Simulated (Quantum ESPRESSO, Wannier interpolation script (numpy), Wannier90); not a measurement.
# Nb: intrinsic spin Hall effect, part 2 of 2

How well does Nb turn a charge current into a spin current?

Quantum ESPRESSO and Wannier90; PBE, plane waves, spinors with spin–orbit coupling; Wannier interpolation.

So far. Step 2 (SCF on spinors): The run, held to time reversal, converged; its Fermi energy lies at 17.53 eV on this program's zero.

The database entry behind the starting cell differs from later determinations by our own check (about 0.8 % long, hydrogen-cycled sample), so it need not match the best structure at ambient conditions.

**7. Check of the interpolation**

Level of this step: PBE plane-wave DFT on spinors with spin-orbit coupling, PseudoDojo norm-conserving fully relativistic potentials; Wannier interpolation (Wannier90).

Before any sum the model is held against the path.

File w.win:

```
(the same file with)
geninterp = true
```

Command:

```sh
$ OMP_NUM_THREADS=1 postw90.x w > geninterp.out
```

The log of the run:

```text
[excerpt: banners, tables of k-points and intermediate centres left out]
                                    SYSTEM
                                    ------
                              Lattice Vectors (Ang)
                    a_1    -1.663950   1.663950   1.663950
                    a_2     1.663950  -1.663950   1.663950
                    a_3     1.663950   1.663950  -1.663950
                   Unit Cell Volume:      18.42811  (Ang^3)
                        Reciprocal-Space Vectors (Ang^-1)
                    b_1    -0.000000   1.888033   1.888033
                    b_2     1.888033  -0.000000   1.888033
                    b_3     1.888033   1.888033   0.000000
 *----------------------------------------------------------------------------*
 |   Site       Fractional Coordinate          Cartesian Coordinate (Ang)     |
 +----------------------------------------------------------------------------+
 | nb   1   0.00000   0.00000   0.00000   |    0.00000   0.00000   0.00000    |
 *----------------------------------------------------------------------------*
 *-------------------------------- POSTW90 -----------------------------------*
 |  Number of Wannier Functions               :                18             |
 |  Number of electrons per state             :                 1             |
 |  Scissor shift applied to conduction bands :             0.000             |
 |  Number of valence bands                   :       not defined             |
 |  Fermi energy (eV)                         :             0.000             |
 |  Output verbosity (1=low, 5=high)          :                 1             |
 |  Timing Level (1=low, 5=high)              :                 1             |
 |  Optimisation (0=memory, 3=speed)          :                 3             |
[... cut ...]
 |  Global interpolation k-points defined     :                 F             |
 *----------------------------------------------------------------------------*
 *----------------------------------------------------------------------------*
 *------------------------Generic Band Interpolation--------------------------*
 |  Compute Properties at given k-points      :                 T             |
 |  Calculate band gradients                  :                 F             |
 |  Write data into a single file             :                 T             |
 *----------------------------------------------------------------------------*
 *---------------------------------- K-MESH ----------------------------------*
 +----------------------------------------------------------------------------+
 |                    Distance to Nearest-Neighbour Shells                    |
 |                    ------------------------------------                    |
 |          Shell             Distance (Ang^-1)          Multiplicity         |
 |          -----             -----------------          ------------         |
 +----------------------------------------------------------------------------+
 | The b-vectors are chosen automatically                                     |
 | The following shells are used:                       1                     |
 +----------------------------------------------------------------------------+
 |                        Shell   # Nearest-Neighbours                        |
 |                        -----   --------------------                        |
 |                          1              12                                 |
 +----------------------------------------------------------------------------+
 | Completeness relation is fully satisfied [Eq. (B1), PRB 56, 12847 (1997)]  |
 +----------------------------------------------------------------------------+
 |                  b_k Vectors (Ang^-1) and Weights (Ang^2)                  |
 |                  ----------------------------------------                  |
 |            No.         b_k(x)      b_k(y)      b_k(z)        w_b           |
 |            ---        --------------------------------     --------        |
 +----------------------------------------------------------------------------+
 |                           b_k Directions (Ang^-1)                          |
 |                           -----------------------                          |
 |            No.           x           y           z                         |
 |            ---        --------------------------------                     |
 +----------------------------------------------------------------------------+
 Reading restart information from file w.chk :
 written on   at 21:46:00 ... done
 *---------------------------------------------------------------------------*
 |                      Generic Band Interpolation routines                  |
 *---------------------------------------------------------------------------*
 |                                All done.                                  |
 *---------------------------------------------------------------------------*
 All done: postw90 exiting
```

Wannier model against the run's bands. The electronic bands at the labelled points (eV, zero at the Fermi level; # counts the bands kept):

| point | #3 | #4 | #5 | #6 | #7 | #8 | #9 | #10 |
| --- | --- | --- | --- | --- | --- | --- | --- | --- |
| Γ | 0.33 | 0.33 | 0.33 | 0.33 | 0.44 | 0.44 | 3.37 | 3.37 |
| halfway | -0.99 | -0.99 | 0.90 | 0.90 | 1.01 | 1.01 | 2.51 | 2.51 |
| H | -3.60 | -3.60 | 5.40 | 5.40 | 5.40 | 5.40 | 5.57 | 5.57 |
| halfway | -1.75 | -1.75 | 0.83 | 0.83 | 1.76 | 1.76 | 5.83 | 5.83 |
| N | -1.60 | -1.60 | 2.17 | 2.17 | 3.26 | 3.26 | 4.08 | 4.08 |
| halfway | -0.72 | -0.72 | -0.12 | -0.12 | 2.65 | 2.65 | 2.72 | 2.72 |
| Γ | 0.33 | 0.33 | 0.33 | 0.33 | 0.44 | 0.44 | 3.37 | 3.37 |
| halfway | -1.10 | -1.10 | -1.08 | -1.08 | 3.26 | 3.26 | 3.37 | 3.37 |
| P | -1.10 | -1.10 | -1.10 | -1.10 | 4.06 | 4.06 | 4.06 | 4.06 |
| halfway | -1.52 | -1.52 | -1.25 | -1.25 | 3.65 | 3.65 | 3.74 | 3.74 |
| H | -3.60 | -3.60 | 5.40 | 5.40 | 5.40 | 5.40 | 5.57 | 5.57 |

The same for DFT:

| point | #3 | #4 | #5 | #6 | #7 | #8 | #9 | #10 |
| --- | --- | --- | --- | --- | --- | --- | --- | --- |
| Γ | 0.33 | 0.33 | 0.33 | 0.33 | 0.44 | 0.44 | 3.21 | 3.21 |
| H | -3.60 | -3.60 | 5.40 | 5.40 | 5.40 | 5.40 | 5.57 | 5.57 |
| N | -1.60 | -1.60 | 2.17 | 2.17 | 3.22 | 3.22 | 3.89 | 3.89 |
| Γ | 0.33 | 0.33 | 0.33 | 0.33 | 0.44 | 0.44 | 3.21 | 3.21 |
| P | -1.03 | -1.03 | -1.03 | -1.03 | 4.01 | 4.01 | 4.01 | 4.01 |
| H | -3.60 | -3.60 | 5.40 | 5.40 | 5.40 | 5.40 | 5.57 | 5.57 |

Read from the output:

```
miss along the path near the Fermi energy, r.m.s.  : 0.0176 eV
miss along the path near the Fermi energy, largest : 0.0631 eV
```

**8. Berry-phase sums**

The spin Berry curvature peaks sharply where spin–orbit coupling splits states near the Fermi energy, so the sum is repeated on finer meshes, and a temperature smooths the occupation step.

A script takes Wannier90's subspace and gauge as they are, with no iterations of its own, and reads the exact spin matrices. Pairs of states closer than 0.02 eV are damped in the spin and orbital sums (the key broadening serves the optics alone). Meshes are rounded to multiples of the Wannier mesh, and the results are averaged over the point group, which imposes its zeros and equalities. The key l_leaves_out drops the listed p shells from the orbital operator. 

File berry.in:

```
seed = w
model = wannier90
reduce_mesh = true
fermi_energy = 17.52648
temperature = 300
threads = 4
electrons = 5
meshes = 42 42 42  90 90 90  132 132 132
outer_window = 11.46 55.27
frozen_window = 11.46 20.53
l_leaves_out = 2  # p shells of the metals
broadening = 0.1
```

Command:

```sh
$ python berry.py berry.in
```

The log of the run:

```text
Wannier interpolation of Berry-phase quantities

 bands 38, functions 18, k-points 216 (6 6 6), neighbours 12
 states in the outer window: 30 to 36; frozen: 4 to 10
 subspace: Omega_I = 18.2896 A^2 [...]; least singular value of the projections 4.42e-02; [...]; share on the trial orbitals 0.9693
 total spread 30.9437 A^2
   n      centre (A)                     spread (A^2)
   1    0.0000    0.0000    0.0000     2.3764
   2    0.0000    0.0000    0.0000     2.3764
   3    0.0000    0.0000    0.0000     2.5058
   4    0.0000    0.0000    0.0000     2.5058
   5    0.0000    0.0000    0.0000     2.5058
   6    0.0000    0.0000    0.0000     2.5058
[...]
sums are averaged over 96 operations of the point group (48 with time reversal)
 Fermi level of the model for 5 electrons at 300 K: 17.5217 eV (-5 meV from the typed one)
 model ready after 4 s

 anomalous Hall conductivity at the Fermi level (S/cm)
   mesh            T = 0: yz          zx          xy    |  T: yz          zx          xy       seconds   points summed
   42   42   42          0.0         0.0         0.0  |         0.0         0.0         0.0      10.8     74088
   90   90   90          0.0         0.0         0.0  |         0.0         0.0         0.0       3.9     25920
  132  132  132          0.0         0.0         0.0  |         0.0         0.0         0.0      10.3     70848
 mesh 42 42 42: spin Hall z:xy x:yz y:zx     -73.8     -73.8     -73.8; orbital    4274.6    4274.6    4274.6; Nernst   0.000   0.000   0.000
 mesh 90 90 90: spin Hall z:xy x:yz y:zx     -73.5     -73.5     -73.5; orbital    4272.9    4272.9    4272.9; Nernst   0.000   0.000   0.000
 mesh 132 132 132: spin Hall z:xy x:yz y:zx     -73.1     -73.1     -73.1; orbital    4273.2    4273.2    4273.2; Nernst   0.000   0.000   0.000
 largest part removed by the averaging on the shifted mesh 42 42 42 (noise of model and mesh): ahc 0, shc 4, ohc 29

 at the Fermi level, T = 300 K: states below 5.000, density of states 1.517 /eV a cell
[...]
plasma energies xx yy zz (eV):    8.935    8.935    8.935
[...]
spin Hall conductivity ((hbar/e) S/cm); rows current, columns field
   x         0.0        0.0        0.0
             0.0        0.0      -73.1
             0.0       73.1        0.0
   y         0.0        0.0       73.1
             0.0        0.0        0.0
           -73.1        0.0        0.0
   z         0.0      -73.1        0.0
            73.1        0.0        0.0
             0.0        0.0        0.0
 orbital (atom-centred) Hall conductivity ((hbar/e) S/cm); rows current, columns field
   x         0.0        0.0        0.0
             0.0        0.0     4273.2
             0.0    -4273.2        0.0
   y         0.0        0.0    -4273.2
             0.0        0.0        0.0
          4273.2        0.0        0.0
   z         0.0     4273.2        0.0
         -4273.2        0.0        0.0
             0.0        0.0        0.0
[...]
done after 29 s
```

Wall time 30 s (4 threads); peak memory 0.33 GiB; 1.8 min of CPU time.

The model follows the run's bands within 1.5 eV of the Fermi energy to 18 meV r.m.s. and 63 meV at worst, inside the 50 and 400 meV that were set as limits.

On the meshes from coarse to fine the spin Hall component z:xy at 300 K reads -74, -74 and -73 (hbar/e) S/cm. The last step changes it by under 1 %, so at the Fermi energy the sum has settled for this model.

T = 300 K, mesh [132, 132, 132]. Table of spin Hall conductivity, z:xy = x:yz = y:zx by shift of the Fermi energy, zero at the neutral filling:

| shift of the Fermi energy (eV) | spin Hall conductivity, z:xy = x:yz = y:zx ((hbar/e) S/cm) |
| --- | --- |
| -1.50 | 466 |
| -1.40 | 203 |
| -1.35 | 103 |
| -1.25 | -16 |
| -1.20 | -53.5 |
| -1.10 | -136 |
| -1.00 | -228 |
| -0.95 | -268 |
| -0.85 | -342 |
| -0.75 | -376 |
| -0.70 | -345 |
| -0.60 | -371 |
| -0.55 | -517 |
| -0.45 | -467 |
| -0.35 | -203 |
| -0.30 | -149 |
| -0.20 | -91.7 |
| -0.10 | -72.9 |
| -0.05 | -70.8 |
| 0.00 | -73.1 |
| 0.05 | -81.5 |
| 0.10 | -97.7 |
| 0.20 | -170 |
| 0.30 | -291 |
| 0.35 | -311 |
| 0.45 | -354 |
| 0.55 | -388 |
| 0.60 | -379 |
| 0.70 | -353 |
| 0.75 | -341 |
| 0.85 | -323 |
| 0.95 | -311 |
| 1.00 | -306 |
| 1.10 | -295 |
| 1.20 | -279 |
| 1.25 | -273 |
| 1.35 | -264 |
| 1.40 | -261 |
| 1.50 | -254 |

**9. Spin Hall conductivity by postw90**

postw90 gives one component by its own formula, as a check of size and sign.

File w.win:

```
(the same file with)
berry = true
berry_task = shc
shc_method = qiao
berry_kmesh = 30 30 30
shc_alpha = 1
shc_beta = 2
shc_gamma = 3
kubo_adpt_smr = false
kubo_smr_fixed_en_width = 0.1
fermi_energy_min = 16.5265
fermi_energy_max = 18.5265
fermi_energy_step = 0.1
```

Command:

```sh
$ OMP_NUM_THREADS=1 mpirun -n 4 postw90.x w > shc.out
```

The log of the run:

```text
[excerpt: banners, tables of k-points and intermediate centres left out]
                                    SYSTEM
                                    ------
                              Lattice Vectors (Ang)
                    a_1    -1.663950   1.663950   1.663950
                    a_2     1.663950  -1.663950   1.663950
                    a_3     1.663950   1.663950  -1.663950
                   Unit Cell Volume:      18.42811  (Ang^3)
                        Reciprocal-Space Vectors (Ang^-1)
                    b_1    -0.000000   1.888033   1.888033
                    b_2     1.888033  -0.000000   1.888033
                    b_3     1.888033   1.888033   0.000000
 *----------------------------------------------------------------------------*
 |   Site       Fractional Coordinate          Cartesian Coordinate (Ang)     |
 +----------------------------------------------------------------------------+
 | nb   1   0.00000   0.00000   0.00000   |    0.00000   0.00000   0.00000    |
 *----------------------------------------------------------------------------*
 *-------------------------------- POSTW90 -----------------------------------*
 |  Number of Wannier Functions               :                18             |
 |  Number of electrons per state             :                 1             |
 |  Scissor shift applied to conduction bands :             0.000             |
 |  Number of valence bands                   :       not defined             |
 |  Fermi energy     :      21 steps from   16.526 to   18.526 eV             |
 |  Output verbosity (1=low, 5=high)          :                 1             |
 |  Timing Level (1=low, 5=high)              :                 1             |
 |  Optimisation (0=memory, 3=speed)          :                 3             |
[... cut ...]
 +----------------------------------------------------------------------------+
 | Completeness relation is fully satisfied [Eq. (B1), PRB 56, 12847 (1997)]  |
 +----------------------------------------------------------------------------+
 |                  b_k Vectors (Ang^-1) and Weights (Ang^2)                  |
 |                  ----------------------------------------                  |
 |            No.         b_k(x)      b_k(y)      b_k(z)        w_b           |
 |            ---        --------------------------------     --------        |
 +----------------------------------------------------------------------------+
 |                           b_k Directions (Ang^-1)                          |
 |                           -----------------------                          |
 |            No.           x           y           z                         |
 |            ---        --------------------------------                     |
 +----------------------------------------------------------------------------+
 Reading restart information from file w.chk :
 written on   at 21:46:00 ... done
 Reading overlaps from w.mmn in get_AA_R
 Reading spin matrices from w.spn in get_SS_R : Created
 Reading spin matrices from w.spn in get_SHC_R : Created
 Reading overlaps from w.mmn in get_SHC_R
 Properties calculated in module  b e r r y
   * Spin Hall Conductivity
     Qiao's SHC (Phys.Rev.B 98.214402)
     Fermi energy scan
 Calculation started
 Interpolation grid: 30 30 30
 Using fixed smearing
       fixed smearing width    0.100 eV
 Output data files related to Spin Hall conductivity:
   * w-shc-fermiscan.dat
 All done: postw90 exiting
```

T = 0 K, mesh [30, 30, 30]. Spin Hall conductivity, z:xy against shift of the Fermi energy, zero at the Fermi energy typed for the model:

| shift of the Fermi energy (eV) | spin Hall conductivity, z:xy ((hbar/e) S/cm) |
| --- | --- |
| -1.000 | -240 |
| -0.900 | -219 |
| -0.800 | -222 |
| -0.700 | -342 |
| -0.600 | -252 |
| -0.500 | -732 |
| -0.400 | -210 |
| -0.300 | -120 |
| -0.200 | -90.1 |
| -0.100 | -79.2 |
| 0.000 | -86.7 |
| 0.100 | -103 |
| 0.200 | -189 |
| 0.300 | -256 |
| 0.400 | -283 |
| 0.500 | -310 |
| 0.600 | -319 |
| 0.700 | -333 |
| 0.800 | -269 |
| 0.900 | -280 |
| 1.000 | -315 |

The scan is centred on the Fermi energy typed for the model. At zero temperature and on this coarse mesh it is a rough check: at zero shift it gives -86.7, and the dense sum at 300 K gave -73.1 for this component. The two also damp close pairs of states differently (0.1 and 0.02 eV), which matters where spin–orbit splittings are that small.

**10. By hand**

The volume an atom is 18.43 Å³, and its cube root, d = 2.64 Å, serves as a length scale. One conductance quantum over that length gives (e²/h)/d = 3.874×10⁻⁵ S / 2.64×10⁻⁸ cm = 1467 S/cm. The computed -73 (ħ/e) × S/cm is -0.05 of that. For a sample with a resistivity of 50 μΩ cm (σ = 2×10⁴ S/cm, a value assumed for the example) the spin Hall angle, θ = (2e/ħ) σ_s/σ, would be 2 × -73/20000 = -0.73 %; authors who leave out the factor 2 quote half of that.

**11. Summary of results**

- spin Hall conductivity z:xy (spin:current,field) at 300 K: -73 (hbar/e) S/cm
- Wannier functions: 18, miss along the path 18 meV r.m.s. near the Fermi energy

What this shows: The spin Hall conductivity z:xy is -73 (hbar/e) S/cm, a small value. Within ±1.0 eV this spin Hall component is largest in size, about -599, with the Fermi energy shifted by -0.50 eV; away from zero shift the mesh wasn't checked. Only the intrinsic part is computed; wherever there are carriers, scattering adds side-jump and skew parts of either sign.

[Logs and program files are shortened in this print: banners, set-up blocks, solver, clock and traceback lines can be left out without a mark of their own.]

[Logs are printed without paths, hosts, clocks, repeated set-up lines and the standing remarks that a program may print on its own settings, such as how far it seeks lower states.]

[Hosts, paths, dates, database ids (printed as entryN), source tags and the programs' standing remarks are cut or masked in the printed files.]

[Where a cell is said to come from a database of computed structures, the database is the Materials Project.]

[Lattice constants of own cells that a recipe calls measured were typed without a cited source.]

[This study's Quantum ESPRESSO runs used version 7.5.]
